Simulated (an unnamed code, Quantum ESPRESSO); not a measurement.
Records of electronic-structure calculations.

Mode couplings of MnRh (Pm-3m) in a second program. It takes space group Pm-3m (No. 221, cubic). Conventional cell: a = 2.988 Å, b = 2.988 Å, c = 2.988 Å, α = 90.00°, β = 90.00°, γ = 90.00°. Nearest to Mn lie 8 Rh at 2.59 Å. Nearest to Rh lie 8 Mn at 2.59 Å. Farther neighbours are not listed. The calculation used DFT PBEsol, scalar-relativistic, plane waves, PAW (and 1 further level or step) in the unnamed code and Quantum ESPRESSO 7.5, with cutoff 420 eV, 6×6×6 k-mesh, Methfessel-Paxton occupations, smearing width 0.2 eV, collinear spin, 8×8×8 scattering mesh, electron occupations off, 2×2×2 q-mesh, starting moments 3.69 0.65 μB in one of its runs. The run is PBEsol, q 2×2×2, k 6×6×6, scattering 8×8×8 (Methfessel–Paxton smearing of 0.2 eV) and the coupling constant λ is spin up: 0.294; spin down: 0.0490. The log mean phonon energy ħω_log is spin up: 20.6 meV; spin down: 21.5 meV. The states at the Fermi level are spin up: 1.18 states/eV/spin/cell; spin down: 0.164 states/eV/spin/cell and the resistivity at 300 K is 7.79 μΩ cm. The Drude plasma energy is spin up: 4.57 eV; spin down: 1.96 eV and the resistivity times mean free path is 9.90 × 10⁻¹⁶ Ω m². The Hall coefficient at 300 K is 76 × 10⁻¹¹ m³/C, the change between its two finest scattering meshes is λ 64 %, resistivity at 300 K 43 % and the time of that run is 33 s. The coupling λ by Gaussian sums at 0.2 eV, Quantum ESPRESSO, GBRV, cutoff 707 eV, q 2×2×2, k 8×8×8 is 0.522. On the last rung that gave a resistivity at the base settings (q 2×2×2, k 6×6×6, scattering 8×8×8), MnRh (Pm-3m) has λ = 0.26 and a phonon-limited resistivity of 7.79 μΩ cm at 300 K. Under gradient-corrected functionals ph.x can misplace modes where the density is low; no frozen-phonon run checks these frequencies. The run is spin-polarised, with a total moment of 4.09 μB a cell (absolute 4.14). The program's warnings: eigensolver not converged, magnetic order settling ended and stability check not made. The resistivity is not converged: the component that moves most changes by 43 % between the two finest meshes at 300 K. In the run quoted no mode is imaginary at the wavevectors of the 2×2×2 mesh; wavevectors off that mesh are interpolated. Only scattering by harmonic phonons counts; impurities, grain boundaries, magnons and spin disorder and thermal expansion are left out. The magnetic order is the one started from and need not be the ground state.

```
Mn Rh
1.0
     2.98790    0.00000    0.00000
     0.00000    2.98790    0.00000
     0.00000    0.00000    2.98790
Mn Rh
1 1
Direct
  0.00000 0.00000 0.00000
  0.50000 0.50000 0.50000
```

Measured cost of this study's runs, whether or not they are used above (PBEsol, spin-polarised, MnRh, 2 atoms), on shared hosts:

| program | run | k-mesh | cutoff | q-mesh | dense mesh | hardware | wall time |
| --- | --- | --- | --- | --- | --- | --- | --- |
| unnamed code | SCF | 6×6×6 | 420 eV | – | – | 4 threads of Arm Neoverse V2 | 0.88 s |
| unnamed code | cell relaxation | 6×6×6 | 420 eV | – | – | 4 threads of Arm Neoverse V2 | 3 s |
| unnamed code | cell relaxation | 10×10×10 | 420 eV | – | – | 4 threads of Arm Neoverse V2 | 3.7 s |
| unnamed code | DFPT phonons and electron-phonon coupling | 6×6×6 | 420 eV | 2×2×2 | 8×8×8 | 4 threads of Arm Neoverse V2 | 33 s |

Each time is that of one step. Some steps read the files of earlier runs, which need not all be listed here.

[Logs are printed without paths, hosts, clocks, repeated set-up lines and the standing remarks that a program may print on its own settings, such as how far it seeks lower states.]

[Hosts, paths, dates, database ids (printed as entryN), source tags and the programs' standing remarks are cut or masked in the printed files.]
